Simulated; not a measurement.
**Os (P6_3/mmc) as a conductor: channels at the Fermi level**

Is Os (P6_3/mmc) a good ballistic conductor?

Method: plane-wave DFT, PBE, PAW files; ballistic transport by layer matching (Landauer), zero bias.

### Step 1. Set-up

The structure is hexagonal, space group P6_3/mmc (No. 194). The conventional cell has a = 2.734 Å, b = 2.734 Å, c = 4.320 Å, α = 90.00°, β = 90.00°, γ = 120.00°. Nearest to Os lie 12 Os at 2.68 to 2.73 Å.

### Step 2. The bulk crystal

A single point of the primitive cell comes first: the pressure and the density of states show where the cell and the Fermi level stand, and the states by energy give velocity sums over the whole Fermi surface.

Contents of input.yaml:

```yaml
crystal:
  lattice:
    - [2.7341, 0.0, 0.0]
    - [-1.36705, 2.3678000565, 0.0]
    - [0.0, 0.0, 4.3197]
  atoms:
    - { symbol: Os, position: [0.3333333333, 0.6666666667, 0.25] }
    - { symbol: Os, position: [0.6666666667, 0.3333333333, 0.75] }
hamiltonian:
  xc: pbe
scf:
  occupations: { method: fermi_dirac, width: 0.1 }
kpoints:
  mp_grid: { grid: [17, 17, 10] }
output:
  states_by_energy: { minimum_broadening: 0.025 }
  dos: { projected: false, e_range: [-8, 6], de: 0.05 }
  forces: true
  stress: true
  write_potential: true
  write_density: true
  volumetric_format: npy
  elf: true
```

The run is started by

```console
dft run input.yaml --threads 4 --pin off --max-ram 14336MiB --backend cpu --events-out ev --progress --plain --runs-dir out
```

Numbers of over 12 decimals in the logs are rounded to 6 here.

Log:

```text
Engine: dft, aarch64-unknown-linux-gnu
Pseudopotentials: kind: paw
Pseudopotential: Os, paw, valence charge 16, recommended cutoff 420 eV (normal), Os.paw
Functional definition: PBE
  parameter kappa = 0.804
  parameter beta = 0.066725
  exchange = pbe_x(kappa = kappa, mu = beta*pi^2/3)
  correlation = pbe_c(beta = beta)
Crystal: 2 atoms, lattice volume = 27.965 Å³
Basis set: ecut = 420 eV, 537 PW (Γ), exchange–correlation on 40×40×60 points (8 copies of the dense FFT grid, shifted against one another)
Bands: 20, of which v1, the nominal top of the filled ones, is band 16 counted from 1 (15 counted from 0)
Symmetry: 24 space group operations
Space group: P63/mmc (ITA 194), of the structure as read, at distance tolerance 3.0e-5 Å
k-points: 198 of 2890
Non-local potential: Os, projectors of the file, l = 0: 3, l = 1: 2, l = 2: 2, l = 3: 1
PAW form: soft (Blöchl's): semilocal exchange-correlation on the pseudo side does not see the compensation charge
PAW one-centre angular grid: Os, 590 points (default); XC on 64 Gauss nodes
Initial density: superposition of atomic densities (neutral atoms: chi_scale 0, normalization atom), corrected by the library's trained network
Initial wavefunctions: pseudopotential atomic-orbital guess
Functional: x = pbe(κ = 0.804, μ = 0.219515), c = pbe(β = 0.066725)
SCF iter   1: F=—  HF=-22769.093906 eV  |F-HF|=—  |Δ(HF+E_count)|=         —  Δρ=9.34e-3  dr2=8.72e-3  ethr=1.77e-3  ⟨swp⟩=4.7  Hψ=15322  notcnv=0
preconditioner: auto → none  [metal: Δε(μ)=0.037 eV  Ē_g=6.871 eV  σ=0.100 eV  W_gap=0.09  n_scr=8 (ndim 8)  ℏωp=28.1 eV  f_vac=0.000  D(μ)=1.25/eV (n_scr^D=8)  sad-step TF]
SCF iter   2: F=—  HF=-22769.096972 eV  |F-HF|=—  |Δ(HF+E_count)|=   3.07e-3  Δρ=5.47e-3  dr2=2.95e-3  ethr=2.72e-5  ⟨swp⟩=2.0  Hψ=6825  notcnv=0
SCF iter   3: F=—  HF=-22769.098417 eV  |F-HF|=—  |Δ(HF+E_count)|=   1.45e-3  Δρ=2.55e-4  dr2=1.02e-5  ethr=9.21e-6  ⟨swp⟩=2.0  Hψ=5563  notcnv=0
SCF iter   4: F=—  HF=-22769.098444 eV  |F-HF|=—  |Δ(HF+E_count)|=   2.66e-5  Δρ=5.27e-5  dr2=3.96e-7  ethr=3.19e-8  ⟨swp⟩=2.0  Hψ=5700  notcnv=0
iter 5 did not close the SCF: its close was put off for the readings that it lacked (scf_convergence_deferred on its scf_iter line)
SCF iter   5: F=-22769.098444 eV  HF=-22769.098444 eV  |F-HF|=1.58e-9  |Δ(HF+E_count)|=   5.67e-9  Δρ=5.94e-6  dr2=5.39e-9  ethr=1.24e-9  ⟨swp⟩=2.0  Hψ=5583  notcnv=0
SCF iter   6: F=-22769.098444 eV  HF=-22769.098444 eV  |F-HF|=1.02e-10  |Δ(HF+E_count)|=  5.86e-10  Δρ=1.32e-6  dr2=2.46e-10  ethr=1.69e-11  ⟨swp⟩=4.6  Hψ=20722  notcnv=0
SCF 1 converged in 6 iterations: F = -22769.098444 eV  dr2 = 2.46e-10
  greatest PAW one-centre occupation: 1.000 electrons in one spin orbital (limit 2), on the Os atom at site 1 (counted from 0), in its partial waves of l = 0
NSCF: frozen V_eff on 8 k-points
SCF converged after 6 iterations
Free energy (F): -22769.098444 eV
Harris-Foulkes:  -22769.098444 eV  (|F-HF|=1.02e-10)
Internal energy: -22769.057206 eV  (E = F + TS)
E sigma→0 (E₀):  -22769.077825 eV
Entropy (-TS):   -0.041238 eV (-20.619 meV/atom)
Fermi energy:    26.063941 eV
--- Per-component energies (eV) ---
  E_band       = -129.352190
  E_kinetic    = 1124.930037
  E_local      = -1565.368869  (includes V_loc(G=0)·N_el)
  E_nonlocal   = -3.716501
  E_hartree    = 651.465243
  E_xc         = -534.095889
  E_vxc        = -569.052154  (∫ρ·V_xc dr)
  E_paw        = -18023.690775  (= ΣΔE_a)
  E_vpaw       = -419.075088  (= ΣTr[D̂ρ^β])
  E_aug_tail   = -0.000169  (compensation charges beyond the density's cutoff)
  E_ewald      = -4418.580283
  E_smearing   = -0.041238  (= −TS)
  E_closure    = -0.000000  (closes the sum)
  Σ components = -22769.098444   (vs F -22769.098444, Δ=0.00e0)
--- Forces (eV/Å), atoms counted from 1 ---
  atom   1  Os    -0.00000000    -0.00000000     0.00000000
  atom   2  Os    -0.00000000     0.00000000     0.00000000
  max |Σ_I F_I| component: 1.48e-16 eV/Å
--- Stress (GPa, compression-positive) ---
        8.880260       0.000000       0.000000
        0.000000       8.880260      -0.000000
        0.000000      -0.000000       8.751635
  P = ⅓ Tr σ = 8.8374 GPa (88.374 kbar)
--- Band table (eV; the first three rows and the last of 198) ---
  k-point 0: bands = [... 12 lower, 23.2268, 23.8121, 23.8121, 24.4685, 24.4685, 26.0447, 27.7285, 27.7285]
  k-point 1: bands = [... 12 lower, 23.1531, 23.7289, 23.7289, 24.6616, 24.6616, 25.6303, 27.7468, 27.7468]
  k-point 2: bands = [... 12 lower, 22.9530, 23.5135, 23.5135, 24.6648, 25.1311, 25.1311, 27.7558, 27.7558]
  k-point 197: bands = [... 12 lower, 22.5772, 22.5772, 24.6836, 24.6836, 27.7132, 27.7132, 34.0407, 34.0407]
```

Elapsed: 2.6 min, on 4 threads of Arm Neoverse V1, shared host; peak memory 1.3 GiB; 9.2 min of CPU time.

Numbers from this step:

```yaml
free_energy: -22769.0984 eV
energy_at_zero_smearing: -22769.0778 eV
fermi_energy: 26.06 eV
pressure: 8.837 GPa
```

The density of states has structure finer than the step of the table below, so its rows give means over 0.25 eV, whole bins alone (the curve runs from -8 to 1.85 eV). Peaks (eV: height): -6.550: 2.70, -5.500: 3.51, -4.800: 3.02, -3.650: 3.64, -2.750: 3.14, -2.150: 3.08.

Cut short of the highest computed levels, where the bands run out. Density of states against energy, zero at the Fermi level; means over each step:

```csv
energy (eV),density of states (states/eV a cell)
-7.75,1.04
-7.50,1.51
-7.25,1.57
-7.00,1.91
-6.75,2.01
-6.50,2.37
-6.25,1.82
-6.00,1.70
-5.75,1.20
-5.50,2.58
-5.25,1.55
-5.00,1.90
-4.75,2.87
-4.50,2.65
-4.25,1.30
-4.00,0.786
-3.75,2.29
-3.50,3.34
-3.25,2.65
-3.00,2.44
-2.75,3.01
-2.50,2.48
-2.25,2.70
-2.00,2.79
-1.75,2.23
-1.50,1.84
-1.25,1.48
-1.00,1.38
-0.75,1.32
-0.50,1.29
-0.25,1.23
0.00,1.18
0.25,1.18
0.50,1.26
0.75,1.41
1.00,1.40
1.25,1.97
1.50,2.14
```

Valence density in the ac plane at fractional y = 0.333, with atoms of Os within 0.2 Å of it. It is the smooth field of the valence electrons, not physical close to the nuclei.

Ten even steps from '0' (0.3 e/Å³) to '9' (7.9 e/Å³):
```
00000000011000
00000001233210
00000014677531
00000136899852
10000147999963
10000147999963
00000136899852
00000014677531
00000001233210
00000000011000
00000000000000
00000000000000
00000000000000
00000000000000
01111000000000
01221000000000
01221000000000
01111000000000
00000000000000
00000000000000
00000000000000
00000000000000
```
Columns run along a (2.7 Å), rows up along c (4.3 Å). Atoms in or near the plane, at fractional coordinates: Os at (0.67, 0.75).

Electrostatic potential energy in the ac plane at fractional y = 0.333, with atoms of Os within 0.2 Å of it. With pseudopotentials it is smooth inside the atoms' cores, unlike the true potential.

Values in eV, 22 rows by 14 columns:
```
 23  25  26  25  24  22  18  11   5   2   3   7  13  19
 20  24  25  25  23  17   7  -4 -12 -15 -15 -10   0  11
 14  22  24  24  20  10  -5 -17 -24 -28 -27 -22 -13   0
  8  20  23  23  17   3 -13 -25 -32 -35 -35 -30 -22  -8
  5  18  22  22  14  -1 -18 -29 -35 -35 -35 -34 -26 -13
  5  18  22  22  14  -1 -18 -29 -35 -35 -35 -34 -26 -13
  8  20  23  23  17   3 -13 -25 -32 -35 -35 -30 -22  -8
 14  22  24  24  20  10  -5 -17 -24 -28 -27 -22 -13   0
 20  24  25  25  23  17   7  -4 -12 -15 -15 -10   0  11
 23  25  26  25  24  22  18  11   5   2   3   7  13  19
 24  24  24  24  24  24  22  21  18  17  17  19  21  23
 23  22  21  21  22  23  24  24  24  23  24  24  24  24
 20  17  15  15  17  20  23  24  25  26  26  25  24  22
 14   9   6   6  10  15  20  23  25  26  26  25  23  20
  8   1  -2  -1   3  10  17  22  25  26  26  24  21  16
  4  -3  -6  -6  -1   7  15  21  24  25  25  24  20  14
  4  -3  -6  -6  -1   7  15  21  24  25  25  24  20  14
  8   1  -2  -1   3  10  17  22  25  26  26  24  21  16
 14   9   6   6  10  15  20  23  25  26  26  25  23  20
 20  17  15  15  17  20  23  24  25  26  26  25  24  22
 23  22  21  21  22  23  24  24  24  23  24  24  24  24
 24  24  24  24  24  24  22  21  18  17  17  19  21  23
```
Columns run along a (2.7 Å; values clipped at the 3rd and 97th percentile), rows up along c (4.3 Å). Atoms in or near the plane, at fractional coordinates: Os at (0.67, 0.75).

ELF in the ac plane at fractional y = 0.333, with atoms of Os within 0.2 Å of it. It is the smooth field of the valence electrons, not physical close to the nuclei.

Ten even steps from '_' (0.24) to '@' (0.69):
```
..::::::::........::::..__..
__..::::..__..==**####**--..
__..::::__..++%%@@@@@@@@##--
....::::__::##@@@@####@@@@**
::..::::..--%%@@**::--%%@@##
::..::::..--%%@@**::--%%@@##
....::::__::##@@@@####@@@@**
__..::::__..++%%@@@@@@@@##--
__..::::..__..==**####**--..
..::::::::........::::..__..
::......::::::..________..::
..______..::--::::....::----
__________..::::::::::::::..
__........__....::::::::..__
..--====--..__....::::..____
::==++++==::____........____
::==++++==::____........____
..--====--..__....::::..____
__........__....::::::::..__
__________..::::::::::::::..
..______..::--::::....::----
::......::::::..________..::
```
Columns run along a (2.7 Å), rows up along c (4.3 Å). Atoms in or near the plane, at fractional coordinates: Os at (0.67, 0.75).

The pressure of 8.8 GPa shows that this functional would expand the cell, by an amount that the stiffness sets; the lattice is kept as given.

### Step 3. Current along the normal of (001)

The cell is set up so that its first two vectors span the (001) plane. A perfect crystal passes every channel, so the count of right-moving states at the Fermi level is the result. The mesh across the current, 34×34, is finer than the density's, because channels open and close sharply across the zone. Energies from -0.27 to 0.27 eV in steps of 0.036 eV cover the slope of the Fermi function at 300 K, so the program can form a conductance.

Contents of input.yaml:

```yaml
crystal:
  lattice:
    - [2.7341, 0.0, 0.0]
    - [-1.36705, 2.3678000565, 0.0]
    - [0.0, 0.0, 4.3197]
  atoms:
    - { symbol: Os, position: [0.6666666667, 0.3333333333, 0.25] }
    - { symbol: Os, position: [0.3333333333, 0.6666666667, 0.75] }
hamiltonian:
  xc: pbe
scf:
  occupations: { method: fermi_dirac, width: 0.1 }
kpoints:
  mp_grid: { grid: [17, 17, 9] }
output:
  transmission:
    leads: [[0, 0]]
    kmesh: [34, 34]
    e_range: [-0.27, 0.27]
    de: 0.036
```

Log:

```text
[...]
Crystal: 2 atoms, lattice volume = 27.965 Å³
Basis set: ecut = 420 eV, 537 PW (Γ)
Bands: 20, of which v1, the nominal top of the filled ones, is band 16 counted from 1 (15 counted from 0)
Symmetry: 24 space group operations
[...]
k-points: 165 of 2601
[...]
SCF iter   1: F=—  HF=-22769.094749 eV  |F-HF|=—  |Δ(HF+E_count)|=         —  Δρ=9.37e-3  dr2=8.66e-3  ethr=1.77e-3  ⟨swp⟩=4.7  Hψ=12837  notcnv=0
[...]
SCF iter   6: F=-22769.099304 eV  HF=-22769.099304 eV  |F-HF|=1.16e-10  |Δ(HF+E_count)|=  5.28e-10  Δρ=1.34e-6  dr2=2.50e-10  ethr=1.68e-11  ⟨swp⟩=1.0  Hψ=9307  notcnv=0
SCF 1 converged in 6 iterations: F = -22769.099304 eV  dr2 = 2.50e-10
[...]
transmission: 72 of 684 steps passed
transmission: 138 of 684 steps passed
[...]
transmission: 684 of 684 steps passed
SCF converged after 6 iterations
Free energy (F): -22769.099304 eV
[...]
Internal energy: -22769.059197 eV  (E = F + TS)
E sigma→0 (E₀):  -22769.079251 eV
Entropy (-TS):   -0.040107 eV (-20.053 meV/atom)
Fermi energy:    26.055005 eV
[...]
--- Band table (eV; the first three rows and the last of 165) ---
  k-point 0: bands = [... 12 lower, 23.2268, 23.8133, 23.8133, 24.4689, 24.4689, 26.0445, 27.7291, 27.7291]
  k-point 1: bands = [... 12 lower, 23.1362, 23.7115, 23.7115, 24.7038, 24.7038, 25.5411, 27.7505, 27.7505]
  k-point 2: bands = [... 12 lower, 22.8967, 23.4562, 23.4562, 24.4235, 25.2575, 25.2575, 27.7476, 27.7476]
  k-point 164: bands = [... 12 lower, 22.5571, 22.6109, 24.5472, 24.9136, 27.6560, 27.7742, 33.6587, 33.9857]
--- Transmission ---
  basis      : 55 plane waves across, 6 finite elements along
  points     : 114, standing for a mesh of 34 x 34
  filling    : by the input's occupations and mesh, since the crystals that have channels conduct as metals do. If one of these is a semiconductor, that mesh has misplaced its level
  energies   : 16 from -0.270000 to 0.270000 eV about the Fermi level, 0.036000 eV apart; the leads are filled to 0.000000 eV, and channels, transmission and decay are at 0.018000 eV
  crystal 0  : Os2, at the sites [0, 0], period 4.3197 Å: whole cells are its period
    offset         : up to 0.0000 Å between an atom of the period and one for which it stands
    filled         : 6.1 meV under the level at which it is neutral
    channels       : 1.177336e0 a spin
    conductance    : 1.4221e15 S/m² at 300 K; may be off by some 0.0 % by where its bands' edges are placed, 3.1 % from the k-mesh, 0.0 % from the distance to neutral
    slowest decay  : 0.1118 /Å at (0.2353, 0.2059)
```

It took 18 s on 4 threads; peak memory 0.35 GiB.

This step gave:

| Quantity | Value |
| --- | --- |
| free energy | -22769.0993 eV |
| energy at zero smearing | -22769.0793 eV |
| cell area | 6.474 Å² |
| ballistic conductance of the lead | 1.42e15 S/m² |
| estimated errors of the lead's conductance | 0, 3.1, 0 % (band edges, k-mesh, distance from neutral) |
| lead conductance per cell | 1.188 G₀ |

Per spin. The open channels, zone mean, lead by energy, zero at the Fermi level:

```csv
energy (eV),"open channels, zone mean, lead"
-0.270,1.27
-0.234,1.25
-0.198,1.23
-0.162,1.22
-0.126,1.21
-0.090,1.20
-0.054,1.20
-0.018,1.18
0.018,1.18
0.054,1.17
0.090,1.28
0.126,1.23
0.162,1.22
0.198,1.19
0.234,1.16
0.270,1.18
```

Open channels over k1 and k2. At -0.0180 eV from the Fermi level (the log's summary may quote the solved energy on the other side of it).

Ten even steps from '0' (0.00) to '9' (3.00), each cell a mean:
```
7993333322223333799333333333333333
3553333300000333355333333333333333
3333333300000013333333333333333333
3333332122222223132333333333333333
3311111344444444441311113333333333
3300003366666666666320000233333333
3300003366666666666653100013333333
3320003366666666666666420003333333
3333103366666666666666653103333333
5533332366666666666666666432333355
9973332366666666686666666652333399
7773333135666666666666666663133337
3333333303466666666666666663303333
3333333300135666666666666663300133
3333333300002466666666666663300003
3333333331000135666666666663300003
3333333333200013366666666663200003
3333333333333333131333333331133333
3333333333333333332310000002333333
3333333333333333333331000003333333
5333333333333333995333300003333399
9733333333333333999333333333333359
```
Columns: k1 (b1) from -0.5 to 0.471; rows upwards: k2 (b2) from -0.5 to 0.471.

K parallel (0, 0); listed up to 1.5 Å⁻¹. Im kz of the slowest decaying states against energy, zero at the Fermi level:

```csv
energy (eV),decay 1 (Å⁻¹),decay 2 (Å⁻¹),decay 3 (Å⁻¹),decay 4 (Å⁻¹)
-0.270,0.464,0.682,1.41,-
-0.234,0.465,0.686,1.40,-
-0.198,0.465,0.689,1.40,-
-0.162,0.466,0.693,1.40,-
-0.126,0.466,0.696,1.39,-
-0.090,0.466,0.700,1.39,-
-0.054,0.466,0.703,1.39,-
-0.018,0.466,0.707,1.38,-
0.018,0.0369,0.466,0.710,1.38
0.054,0.0552,0.466,0.714,1.38
0.090,0.0686,0.466,0.717,1.37
0.126,0.0796,0.465,0.720,1.37
0.162,0.0892,0.465,0.724,1.36
0.198,0.0977,0.464,0.727,1.36
0.234,0.105,0.463,0.730,1.36
0.270,0.113,0.462,0.734,1.35
```

The program's largest error estimate for it is 3.1 %, from the k-mesh.

By hand: G/A = G0 N/A = 7.748×10⁻⁵ S × 1.188 / 6.474×10⁻²⁰ m² = 1.42×10¹⁵ S/m², with N the thermal mean of the channels per spin.

(Continued in part 2 of 3.)

[Logs are printed without paths, hosts, clocks, repeated set-up lines and the standing remarks that a program may print on its own settings, such as how far it seeks lower states.]

[Hosts, paths, dates, database ids (printed as entryN), source tags and the programs' standing remarks are cut or masked in the printed files.]
